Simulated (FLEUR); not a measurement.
# Collinear magnetic orders of GdTe with FLEUR, part 3 of 3

A self-consistent run ends on one state, which hangs on the start. Several orders of GdTe are started in FLEUR and their energies compared.

FLEUR MaX-R8.1; LDA (VWN) with U = 6.7 eV, J = 0.7 eV on Gd f; all-electron FLAPW, Dirac cores, scalar-relativistic bands.

So far, largest spin moment in the muffin-tin sphere (μB): step 2 (run 1 (ferro +)) 7.16; step 3 (start 2: antiferro q=(0,0,1/2) +-) 7.21; step 4 (start 3: antiferro q=(0,1/2,1/2) +-) 7.14.

## 6. Spin–orbit coupling, moments along [001]

Level of this step: LDA (VWN) with U = 6.7 eV, J = 0.7 eV on Gd f; all-electron FLAPW, Dirac cores, scalar-relativistic bands with spin-orbit coupling (FLEUR).

Spin–orbit coupling ties the spins to the lattice and lets orbital moments form.

A new self-consistent run of the start antiferro q=(0,0,1/2) +-, with the moments along z. Here n_mmp_mat seeds f states of whole m by Hund's three rules. The k list default-1 (kpts.xml, not shown) is a Γ-centred 6×6×3 mesh.

inp.xml

```
<?xml version="1.0" encoding="UTF-8" standalone="no"?>
<fleurInput fleurInputVersion="0.39">
   <comment>
      GdTe
   </comment>
   <calculationSetup>
      <cutoffs Kmax="3.6" Gmax="10.8" GmaxXC="10.8" numbands="148"/>
      <scfLoop itmax="130" minDistance="0.0001" maxIterBroyd="15" imix="Anderson" alpha="0.05" precondParam="0.0" spinf="2.0" sdNocoIR="T"/>
      <coreElectrons ctail="T" frcor="F" kcrel="0" coretail_lmax="0"/>
      <xcFunctional name="vwn" relativisticCorrections="F"/>
      <magnetism jspins="2"/>
      <soc l_soc="T" theta="0.0" phi="0.0" spav="F"/>
      <expertModes spex="0" secvar="F"/>
      <geometryOptimization l_f="F" forcealpha="1.0" forcemix="BFGS" epsdisp="0.00001" epsforce="0.00001"/>
      <ldaU l_linMix="F" mixParam="0.05" spinf="1.0"/>
   </calculationSetup>
   <cell>
      <bzIntegration valenceElectrons="68.0" mode="hist" fermiSmearingEnergy="0.00293995">
         <kPointListSelection listName="default-1"/>
         <xi:include xmlns:xi="http://www.w3.org/2001/XInclude" href="kpts.xml"> </xi:include>
      </bzIntegration>
      <xi:include xmlns:xi="http://www.w3.org/2001/XInclude" href="sym.xml"> </xi:include>
      <bulkLattice scale="1.0">
         <bravaisMatrix>
            <row-1>    0.0000000000000000     5.8825827481224611     5.8825827481224611</row-1>
            <row-2>    5.8825827481224611     0.0000000000000000     5.8825827481224611</row-2>
            <row-3>   11.7651654962449221    11.7651654962449221     0.0000000000000000</row-3>
         </bravaisMatrix>
      </bulkLattice>
   </cell>
   <atomSpecies>
      <species name="Gadolinium7.000" element="Gd" atomicNumber="64">
         <mtSphere radius="2.8" gridPoints="925" logIncrement="0.014"/>
         <atomicCutoffs lmax="10" lnonsphr="8"/>
         <electronConfig flipSpins="F">
            <coreConfig>(1s1/2) (2s1/2) (2p1/2) (2p3/2) (3s1/2) (3p1/2) (3p3/2) (4s1/2) (3d3/2) (3d5/2) (4p1/2) (4p3/2) (4d3/2) (4d5/2)</coreConfig>
            <valenceConfig>(5s1/2) (5p1/2) (5p3/2) (6s1/2) (4f5/2) (4f7/2) (5d3/2) (5d5/2)</valenceConfig>
            <stateOccupation state="(4f5/2)" spinUp="2.5" spinDown="0.5"/>
            <stateOccupation state="(4f7/2)" spinUp="4.0" spinDown="0.0"/>
            <stateOccupation state="(5d3/2)" spinUp="0.4" spinDown="0.0"/>
            <stateOccupation state="(5d5/2)" spinUp="0.6" spinDown="0.0"/>
         </electronConfig>
         <energyParameters s="6" p="6" d="5" f="4"/>
         <ldaU l="3" U="6.7" J="0.7" l_amf="F"/>
         <lo type="SCLO" l="0" n="5" eDeriv="0"/>
         <lo type="SCLO" l="1" n="5" eDeriv="0"/>
      </species>
      <species name="Gadolinium-7.000" element="Gd" atomicNumber="64">
         <mtSphere radius="2.8" gridPoints="925" logIncrement="0.014"/>
         <atomicCutoffs lmax="10" lnonsphr="8"/>
         <electronConfig flipSpins="F">
            <coreConfig>(1s1/2) (2s1/2) (2p1/2) (2p3/2) (3s1/2) (3p1/2) (3p3/2) (4s1/2) (3d3/2) (3d5/2) (4p1/2) (4p3/2) (4d3/2) (4d5/2)</coreConfig>
            <valenceConfig>(5s1/2) (5p1/2) (5p3/2) (6s1/2) (4f5/2) (4f7/2) (5d3/2) (5d5/2)</valenceConfig>
            <stateOccupation state="(4f5/2)" spinUp="0.5" spinDown="2.5"/>
            <stateOccupation state="(4f7/2)" spinUp="0.0" spinDown="4.0"/>
            <stateOccupation state="(5d3/2)" spinUp="0.0" spinDown="0.4"/>
            <stateOccupation state="(5d5/2)" spinUp="0.0" spinDown="0.6"/>
         </electronConfig>
         <energyParameters s="6" p="6" d="5" f="4"/>
         <ldaU l="3" U="6.7" J="0.7" l_amf="F"/>
         <lo type="SCLO" l="0" n="5" eDeriv="0"/>
         <lo type="SCLO" l="1" n="5" eDeriv="0"/>
      </species>
      <species name="Tellurium (Te)" element="Te" atomicNumber="52">
         <mtSphere radius="2.8" gridPoints="925" logIncrement="0.014"/>
         <atomicCutoffs lmax="10" lnonsphr="8"/>
         <electronConfig flipSpins="F">
            <coreConfig>(1s1/2) (2s1/2) (2p1/2) (2p3/2) (3s1/2) (3p1/2) (3p3/2) (4s1/2) (3d3/2) (3d5/2) (4p1/2) (4p3/2)</coreConfig>
            <valenceConfig>(5s1/2) (4d3/2) (4d5/2) (5p1/2) (5p3/2)</valenceConfig>
            <stateOccupation state="(5p1/2)" spinUp="0.666667" spinDown="0.666667"/>
            <stateOccupation state="(5p3/2)" spinUp="1.333333" spinDown="1.333333"/>
         </electronConfig>
         <energyParameters s="5" p="5" d="5" f="4"/>
         <lo type="SCLO" l="2" n="4" eDeriv="0"/>
      </species>
   </atomSpecies>
   <atomGroups>
      <atomGroup species="Gadolinium7.000">
         <relPos label="                   1">.0000000000 .0000000000 .0000000000</relPos>
         <force calculate="T" relaxXYZ="TTT"/>
      </atomGroup>
      <atomGroup species="Gadolinium-7.000">
         <relPos label="                   2">.0000000000 .0000000000 1.000/2.000</relPos>
         <force calculate="T" relaxXYZ="TTT"/>
      </atomGroup>
      <atomGroup species="Tellurium (Te)">
         <relPos label="                   3">1.000/2.000 1.000/2.000 1.000/4.000</relPos>
         <relPos label="                   4">1.000/2.000 1.000/2.000 -1.000/4.000</relPos>
         <force calculate="T" relaxXYZ="TTT"/>
      </atomGroup>
   </atomGroups>
   <output dos="F" band="F" slice="F">
      <bandDOS minEnergy="-.5*Htr" maxEnergy="0.5*Htr" sigma="0.015" storeEVData="T"/>
      <plotting iplot="0" polar="F">
         <plot TwoD="T" vec1="  1.0  0.0  0.0" vec2="  0.0  1.0  0.0" vec3="  0.0  0.0  1.0" zero="  0.0  0.0  0.0" file="plot"/>
      </plotting>
      <moessbauerParams electricFieldGradient="F" isomerShift="F" coreHyperfine="F" valenceHyperfine="F"/>
   </output>
</fleurInput>
```

crystal.txt

```
GdTe
&input film=F cartesian=F /
0.00000000000  3.11292873160  3.11292873160
3.11292873160  0.00000000000  3.11292873160
6.22585746320  6.22585746320  0.00000000000
1.8897261246
1.0 1.0 1.0

4
64 0.00000000000  0.00000000000  0.00000000000 : 7.000
64 0.00000000000  0.00000000000  0.50000000000 : -7.000
52 0.50000000000  0.50000000000  0.25000000000
52 0.50000000000  0.50000000000  0.75000000000

&soc 0.0000000 0.0000000 /
&kpt div1=6 div2=6 div3=3 gamma=T /
```

On the command line:

```sh
$ OMP_NUM_THREADS=1 inpgen -f crystal.txt > inpgen.log  # inp.xml is then edited as shown
$ OMP_NUM_THREADS=1 mpirun -n 4 fleur_MPI > fleur.log
```

What it wrote:

```text
[banner, memory and clock lines left out]
Welcome to FLEUR        (www.flapw.de)
      MaX-Release 8.1          (www.max-centre.eu)

 ========== k-point set info ==========
 Selected k-point list: default-1
 k-point list type: mesh
 6 x 6 x 3
 Number of k points: 56

 [... set-up left out ...]
 Iteration:     1   Distance:      19.90605529 me/bohr^3
 Iteration:     2   Distance:      18.99282072 me/bohr^3
 Iteration:     3   Distance:       3.03874165 me/bohr^3
 Iteration:     4   Distance:       1.13597110 me/bohr^3
 Iteration:     5   Distance:       0.54822903 me/bohr^3
 Iteration:     6   Distance:       0.15687018 me/bohr^3
 Iteration:     7   Distance:       0.11163725 me/bohr^3
 Iteration:     8   Distance:       0.07033150 me/bohr^3
 Iteration:     9   Distance:       0.01256522 me/bohr^3
 Iteration:    10   Distance:       0.01234961 me/bohr^3
 Iteration:    11   Distance:       0.00412365 me/bohr^3
 Iteration:    12   Distance:       0.00352640 me/bohr^3
 Iteration:    13   Distance:       0.00072009 me/bohr^3
 Iteration:    14   Distance:       0.00042084 me/bohr^3
 Iteration:    15   Distance:       0.00014132 me/bohr^3
 Iteration:    16   Distance:       0.00013201 me/bohr^3
 Iteration:    17   Distance:       0.00008557 me/bohr^3

 ********************************************************************
 Run finished successfully
 Stop message:
   all done
 ********************************************************************

--- out.xml (last complete iteration) ---
<iteration numberForCurrentRun="   17" overallNumber="   17">
         [... left out ...]
         <bandgap value="0.0035659226" units="eV"/>
         <sumValenceSingleParticleEnergies value="-30.4691357177" units="Htr"/>
         <FermiEnergy value="0.3260229654" units="Htr"/>
         [... left out ...]
         <magneticMomentsInMTSpheres units="muBohr">
            <globalMagMoment atomType="1" vec="0.00000   0.00000   7.20180"/>
            <globalMagMoment atomType="2" vec="0.00000   0.00000  -7.20180"/>
            <globalMagMoment atomType="3" vec="0.00000   0.00000   0.00000"/>
         </magneticMomentsInMTSpheres>
         <orbitalMomentsInMTSpheres units="muBohr">
            <globalMagMoment atomType="1" vec="-0.00197  -0.00197  -0.01592"/>
            <globalMagMoment atomType="2" vec="0.00197   0.00197   0.01592"/>
            <globalMagMoment atomType="3" vec="0.00000   0.00000   0.00000"/>
         </orbitalMomentsInMTSpheres>
         [... left out ...]
         <totalEnergy value="   -36128.9101247916" units="Htr">
            <sumOfEigenvalues value="   -22123.1616807489">
               <coreElectrons value="-22092.6925450312"/>
               <valenceElectrons value="-30.4691357177"/>
            </sumOfEigenvalues>
         [... left out ...]
            <freeEnergy value="-36128.9116723380"/>
            <extrapolationTo0K value="-36128.9108985648"/>
         </totalEnergy>
         [... left out ...]
         <ldaUDensityMatrixConvergence>
            <distance spin="1" distance="0.000003"/>
            <distance spin="2" distance="0.000003"/>
         </ldaUDensityMatrixConvergence>
         <densityConvergence units="me/bohr^3">
            <chargeDensity spin="1" distance="0.0000495778"/>
            <chargeDensity spin="2" distance="0.0000500885"/>
            <overallChargeDensity distance="0.0000511057"/>
            <spinDensity distance="0.0000855677"/>
         </densityConvergence>
      </iteration>
```

It took 4.5 min on 4 MPI ranks of Intel Xeon 6975P-C (Granite Rapids), shared host; peak memory 1.1 GiB; 18 min of CPU time.

Spin moment in the muffin-tin sphere by atom:

| atom | spin moment in the muffin-tin sphere (μB) |
| --- | --- |
| Gd1 | 7.20 |
| Gd2 | -7.20 |
| Te3 | 0.00 |
| Te4 | 0.00 |

Numbers from this step:

| Item | Value |
| --- | --- |
| free energy | -983117.7702 eV |
| program's band gap on this mesh (in a metal only a level spacing) | 0.003566 eV |
| magnetization | 0 μB |
| final state | antiferromagnetic |
| orbital moment along the spin | -0.01592 μB |

Orbital moment in the sphere, along the spin axis by atom:

| atom | orbital moment in the sphere, along the spin axis (μB) |
| --- | --- |
| Gd1 | -0.0159 |
| Gd2 | 0.0159 |
| Te3 | 0.0000 |
| Te4 | 0.0000 |

## 7. What came out

```
lowest state found                                                          : antiferromagnetic (typed antiferro q=(0,0,1/2) +-)
largest site spin moment                                                    : 7.21 μB
next finished state                                                         : antiferromagnetic, 22.5 meV a seeded atom higher
orbital moment on the atom of largest spin, along its spin (spin–orbit run) : -0.0159 μB
spin plus orbital moment                                                    : Gd 7.19 μB
```

What this shows: The lowest state found is antiferromagnetic, reached from the start antiferro q=(0,0,1/2) +-, with moments up to 7.21 μB. The next finished state costs 23 meV a seeded atom. The shell is near half filling, where Hund's rules give no orbital moment. This is the lowest of 3 finished starts, no proof of the ground state. The f shell is half filled, so the spin-only picture is fair.

[Logs and program files are shortened in this print: banners, set-up blocks, solver, clock and traceback lines can be left out without a mark of their own.]

[Logs are printed without paths, hosts, clocks, repeated set-up lines and the standing remarks that a program may print on its own settings, such as how far it seeks lower states.]

[Hosts, paths, dates, database ids (printed as entryN), source tags and the programs' standing remarks are cut or masked in the printed files.]

[Where a cell is said to come from a database of computed structures, the database is the Materials Project.]
